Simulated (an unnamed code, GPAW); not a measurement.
## Energy-loss spectra of SnBr2 (model structure) at finite momentum

What would EELS show for SnBr2 (model structure) at finite q? The cell was made here by substitution or stacking, whether or not such a phase is known. The cell is first relaxed with the unnamed code.

Program: GPAW 26.7.0. Level of theory: DFT, LDA, plane-wave PAW (GPAW data sets), scalar-relativistic, RPA, finite momentum transfer. Results are calculated unless marked as measured.

## 1. Set-up

The cell holds 3 atoms: 1 Sn and 2 Br. Its edges and angles: a = 3.458 Å, b = 3.458 Å, c = 29.985 Å, α = 90.0°, β = 90.0°, γ = 120.0°. All Ti replaced by Sn in a single layer of TiBr2. Vacuum lies along c. The height across the vacuum is the one that the program set for its solve, not the one typed.

## 2. Relaxation

Spectra hang on bond lengths, so the cell is first brought to its minimum.

This step: DFT, LDA, plane-wave PAW, default files, scalar-relativistic, relaxation (unnamed code).

Contents of input.yaml:

```yaml
crystal:
  lattice:
    - [3.4575297512, 2.9e-09, 0.0]
    - [-1.7287648781, 2.9943085975, 0.0]
    - [0.0, 0.0, 19.246]
  atoms:
    - { symbol: Sn, position: [0.3333333333, 0.6666666667, 0.5] }
    - { symbol: Br, position: [0.0, 0.0, 0.58034465] }
    - { symbol: Br, position: [0.6666666667, 0.3333333333, 0.41965535] }
  periodic: [true, true, false]
kpoints:
  mp_grid: { grid: [7, 7, 1] }
scf:
  occupations: { method: fermi_dirac, width: 0.05 }
hamiltonian:
  xc: lda
output:
  forces: true
  stress: true
relax:
  f_tol: 0.02
  max_steps: 50
  cell: {}
```

On the command line:

```
dft run input.yaml --threads 1 --pin off --max-ram 4096MiB --backend cpu --events-out ev --progress --plain --runs-dir out
```

Numbers of over 12 decimals in the logs are rounded to 6 here.

What it wrote:

```text
[...]
F+E_penalty+E_count = -11269.21096993 eV   max|allowed force component| = 5.075e-3 eV/Å   (the final SCF, on the basis selected at the relaxed cell)
  cell:  # Å, volume = 458.2560 Å³
    - [4.200828, 3.5153925573602297e-9, 0]
    - [-2.100414, 3.638024, 0]
    - [0, 0, 29.9852525356]
  atoms:
    - { symbol: Sn, position: [0.333333, 0.666667, 0.320924] }
    - { symbol: Br, position: [-1.3313129651984091e-18, 0, 0.376642] }
    - { symbol: Br, position: [0.666667, 0.333333, 0.265207] }
[key lines of the parts left out:]
SCF converged after 6 iterations
Free energy (F): -11269.210970 eV
Fermi energy:    -5.417606 eV
P = ½ c Tr σ = 0.0171 N/m
```

It took 34 s on 1 thread of Arm Neoverse V1, shared host; peak memory 0.52 GiB.

With the open boundary the program solves in a cell lengthened to 30.0 Å along the normal; volumes below are of that cell.

Relaxation path:

```csv
step,energy less that of the first step (eV),largest force component (eV/Å),volume (Å³)
1,0.0000,5.4557,310.43
2,-2.0354,2.7930,320.29
3,-3.1037,0.7618,348.94
4,-3.4053,0.1889,381.77
5,-3.5283,0.0496,416.14
6,-3.5466,0.0711,436.82
7,-3.5474,0.0343,437.25
8,-3.5477,0.0016,437.35
9*,-3.5864,0.0050,437.35
10,-3.5968,0.0032,450.95
11,-3.5984,0.0049,458.26
12*,-3.5991,0.0051,458.26
```

Relaxation steps marked * repeat the geometry before them on a plane-wave basis chosen anew for their cell, so energy and pressure can jump there.

Forces are held to the 12 operations that the run works with; a distortion that breaks them can't arise in this run.

```csv
cell as run,before,after,change
a (Å),3.458,4.201,+21.5 %
b (Å),3.458,4.201,+21.5 %
```

The atoms that moved most (Å, along periodic axes as changes of fractional coordinates times the final cell, across vacuum about the mean position):

```csv
atom,dx,dy,dz,length
Br2,0.000,0.000,0.124,0.124
Br3,0.000,0.000,-0.124,0.124
```

Final coordinates:

```xyz
3
Lattice="4.2008 0.0000 0.0000 -2.1004 3.6380 0.0000 0.0000 0.0000 29.9853" Properties=species:S:1:pos:R:3
Sn    0.0000    2.4253    9.6230
Br    0.0000    0.0000   11.2937
Br    2.1004    1.2127    7.9523
```

The relaxation ends with a largest force component of 0.0051 eV/Å.

## 3. Ground state

The self-consistent density comes first; it also tells whether there is a gap, which decides the occupations and the need for a Drude term.

This step: DFT, LDA, plane-wave PAW (GPAW data sets), scalar-relativistic, ground state (GPAW 26.7.0).

The cell differs from the one that the last finished run ended in (c 29.985 → 19.246 Å).

Contents of gs.py:

```python
from ase import Atoms
from ase.dft.bandgap import bandgap
from gpaw import GPAW, PW, FermiDirac

atoms = Atoms(['Sn', 'Br', 'Br'],
              cell=[[4.200828252686, 0.000000003511, 0.000000000000],
                    [-2.100414129384, 3.638023982006, 0.000000000000],
                    [0.000000000000, 0.000000000000, 19.246000000000]],
              scaled_positions=[[0.333333333333, 0.666666666667, 0.500000000000],
                                [1.000000000000, 1.000000000000, 0.586807389200],
                                [0.666666666667, 0.333333333333, 0.413192610800]],
              pbc=[True, True, False])
atoms.calc = GPAW(mode=PW(450), xc='LDA', kpts={'size': (6, 6, 1), 'gamma': True},
                  occupations=FermiDirac(0.05), maxiter=150, txt='gs.txt')
print('energy (eV)', atoms.get_potential_energy())
print('Fermi level (eV)', atoms.calc.get_fermi_level())
print('valence electrons', atoms.calc.get_number_of_electrons())
print('gap (eV)', bandgap(atoms.calc, output=None)[0])
print('direct gap (eV)', bandgap(atoms.calc, direct=True, output=None)[0])
atoms.calc.write('gs.gpw')
```

On the command line:

```
OMP_NUM_THREADS=1 python gs.py
```

What it wrote:

```text
__  _  _
 | _ |_)|_||  |
 |__||  | ||/\| - 26.7.0

Versions:
  Python: 3.12.14
  ASE:    3.29.0
  Numpy:  2.5.5
  Scipy:  1.18.1
  Libxc:  7.0.0

Input parameters:
  mode=PW(ecut=450.000000),
  kpts=MonkhorstPack(size=(6, 6, 1), gamma=True),
  maxiter=150,
  occupations=Occupations(name='fermi-dirac', width=0.05, fixmagmom=False),
  xc=XC(name='LDA')

Diagonalizing LCAO Hamiltonian
Converting LCAO to pw mode

[...]
|         15 |         0.011 |     0.000 |
|         16 |         0.011 |     0.000 |

Gap: 2.016 eV
Transition (v -> c):
  (s=0, k=2, n=13, [0.33, -0.17, 0.00]) -> (s=0, k=0, n=14, [0.00, 0.00, 0.00])
Direct/indirect transitions are different
Direct gap: 2.526 eV
Transition at: (s=0, k=0, n=13, [0.00, 0.00, 0.00])
vacuum-level: 2.814  # V

--- standard output ---
energy (eV) -10.905741
Fermi level (eV) -2.619205
valence electrons 28.0
gap (eV) 2.015999
direct gap (eV) 2.526068
[key lines of the parts left out:]
Converged in 8 steps
Free energy:     -10.905741
dipole moment: (7.217497, 15.098907, -0.000018)  # |e|*Ang
```

Read-outs, printed or worked out from the files:

* energy: -10.91 eV
* Fermi energy: -2.619 eV
* gap on the k-mesh: 2.016 eV
* direct gap on the mesh: 2.526 eV
* electrons: 28

There is a gap, 2.02 eV on this mesh (points off the mesh can give less).

## 4. Bands for the response

At the fixed density, many empty bands are solved on the mesh of the response, since the spectrum sums over them.

This step: DFT, LDA, plane-wave PAW (GPAW data sets), scalar-relativistic, bands at fixed density (GPAW 26.7.0).

Contents of nscf.py:

```python
from ase.dft.bandgap import bandgap
from gpaw import GPAW, FermiDirac

calc = GPAW('gs.gpw').fixed_density(kpts={'size': (18, 18, 1), 'gamma': True}, nbands=64, convergence={'bands': 58},
                                    occupations=FermiDirac(0.001), txt='nscf.txt')
print('gap (eV)', bandgap(calc, output=None)[0])
print('direct gap (eV)', bandgap(calc, direct=True, output=None)[0])
print('top band over the Fermi level (eV)', min(calc.get_eigenvalues(kpt=k)[57] for k in range(len(calc.get_ibz_k_points()))) - calc.get_fermi_level())
calc.write('full.gpw', mode='all')
```

On the command line:

```
OMP_NUM_THREADS=1 python nscf.py
```

What it wrote:

```text
Diagonalizing LCAO Hamiltonian
Converting LCAO to pw mode
convergence criteria:
- Maximum integral of absolute [eigenst]ate change: 4e-08 eV^2 / valence electron
maximum number of iterations: 150

SCF iterations
|iter     |      energy | eigst |  dens |
|iter:   1||             | +3.58 |       |
|iter:   2||             | +2.17 |       |
|iter:   3||             | +1.22 |       |
[...]
|iter:  13||             | -6.68 |       |
|iter:  14||             | -7.12 |       |
|iter:  15||             | -7.54c|       |
SCF steps: 15
  __  _  _
 | _ |_)|_||  |
 |__||  | ||/\| - 26.7.0

Versions:
  Python: 3.12.14
  ASE:    3.29.0
  Numpy:  2.5.5
  Scipy:  1.18.1
  Libxc:  7.0.0

Input parameters:
  mode=PW(ecut=450.000000),
  convergence={'bands': 58},
  gpts=array([21, 21, 96]),
  kpts=MonkhorstPack(size=(18, 18, 1), gamma=True),
  maxiter=150,
  nbands=64,
  occupations=Occupations(name='fermi-dirac', width=0.001, fixmagmom=False),
  parallel={},
  xc=XC(name='LDA')

--- standard output ---
gap (eV) 2.015999
direct gap (eV) 2.526068
top band over the Fermi level (eV) 17.500298
```

## 5. Loss at finite momentum

The inverse dielectric function at finite momentum is what electrons and inelastic X-rays measure.

This step: DFT, LDA, plane-wave PAW (GPAW data sets), scalar-relativistic, RPA, finite momentum transfer (GPAW 26.7.0).

Contents of eels.py:

```python
import numpy as np
from gpaw.response.df import DielectricFunction

df = DielectricFunction('full.gpw', frequencies={'type': 'nonlinear', 'domega0': 0.03, 'omega2': 8},
                        ecut=50,
                        eta=0.1,
                        nbands=58,
                        truncation='2D',
                        txt='df.txt')
for i, q_c in enumerate([[0.1111111111, 0.0000000000, 0.0000000000], [0.2222222222, 0.0000000000, 0.0000000000], [0.5000000000, 0.0000000000, 0.0000000000]]):
    df.get_eels_spectrum(xc='RPA', q_c=np.array(q_c), filename=f'eels_{i}.csv')
```

On the command line:

```
OMP_NUM_THREADS=1 python eels.py
```

What it wrote:

```text
Using integrator: PointIntegrator
NonLinearFrequencyDescriptor(from 0.000 to 40.815 eV, 438 points)
Nonperiodic BCs:  [False False  True]
Using integrator: PointIntegrator
NonLinearFrequencyDescriptor(from 0.000 to 40.815 eV, 438 points)
Nonperiodic BCs:  [False False  True]

Calculating chi0 body with:
    Ground state adapter containing:
    Number of spins: 1
    Number of kpoints: 324
    Number of irreducible kpoints: 37
    Number of completely occupied states: 14
    Number of partially occupied states: 14

    Linear response parametrization:
    q_c: [0.1111111111, 0.0, 0.0]
    Number of frequency points: 438
    Planewave cutoff: 50.0
    Number of bands: 58
    Number of planewaves: 250
    Broadening (eta): 0.1

Integrating chi0 body.

Symmetries of q_c:
    Direct symmetries (Uq -> q): 2
    Indirect symmetries (TUq -> q): 0
In total 2 allowed symmetries.

171 groups of equivalent kpoints. 47.222222% reduction.

Integral kind: spectral function
```

Numbers from this step:

| Property | Result |
| --- | --- |
| centre of weight of the strongest loss peak in the window | 7.151 eV |

The loss function −Im 1/ε(q,E) has structure finer than the step of the table below, so its rows give means over 0.5 eV, whole bins alone (the curve runs from 0 to 17.5 eV). Peaks (eV: height): q = 0.19 Å⁻¹ 7.21: 1.29, 10.81: 0.620, 11.94: 0.677; q = 0.38 Å⁻¹ 7.32: 0.769, 14.40: 0.524; q = 0.86 Å⁻¹ 5.08: 0.0971, 8.15: 0.275, 11.79: 0.203, 15.05: 0.248.

The momentum lies along (0.87, 0.50, 0.00); shown as far as the bands summed reach, 17 eV; for a sheet the height is as the program scales it. Loss function −Im 1/ε(q,E) against energy loss; means over each step:

```csv
energy loss (eV),q = 0.19 Å⁻¹,q = 0.38 Å⁻¹,q = 0.86 Å⁻¹
0.5,7.9e-4,4.3e-4,2.2e-4
1.0,0.00166,9.0e-4,4.6e-4
1.5,0.00273,0.00145,7.5e-4
2.0,0.00429,0.00232,0.00120
2.5,0.00855,0.00395,0.00306
3.0,0.0314,0.0121,0.00955
3.5,0.0432,0.0228,0.0143
4.0,0.0734,0.0333,0.0173
4.5,0.118,0.0594,0.0302
5.0,0.259,0.115,0.0727
5.5,0.403,0.160,0.0650
6.0,0.357,0.163,0.0617
6.5,0.466,0.180,0.0834
7.0,1.09,0.467,0.113
7.5,0.868,0.635,0.195
8.0,0.531,0.373,0.236
8.5,0.376,0.334,0.209
9.0,0.477,0.255,0.159
9.5,0.497,0.263,0.128
10.0,0.568,0.295,0.139
10.5,0.554,0.321,0.152
11.0,0.572,0.380,0.168
11.5,0.535,0.338,0.166
12.0,0.638,0.378,0.181
12.5,0.641,0.393,0.164
13.0,0.600,0.452,0.174
13.5,0.537,0.472,0.189
14.0,0.526,0.468,0.203
14.5,0.471,0.508,0.223
15.0,0.422,0.452,0.243
15.5,0.363,0.412,0.223
16.0,0.332,0.373,0.224
16.5,0.293,0.368,0.232
17.0,0.266,0.324,0.238
```

## 6. Outcome

```
centre of weight of the strongest loss peak in the window (loss at finite momentum, q = 0.19 per Å) : 7.15 eV
```

At q = 0.19 Å⁻¹ the loss function has distinct maxima near 7.2 eV, 10.8 eV, 11.9 eV and 12.8 eV. Heights and fine structure depend on the k-mesh and the broadening typed. The window ends at 17 eV, and stronger loss can lie above it. Excitons are missing, and the LDA gap shifts the onset of loss.

[Machine, clock and banner lines and Python warnings are left out of the logs.]

[Logs are printed without paths, hosts, clocks, repeated set-up lines and the standing remarks that a program may print on its own settings, such as how far it seeks lower states.]

[Hosts, paths, dates, database ids (printed as entryN), source tags and the programs' standing remarks are cut or masked in the printed files.]
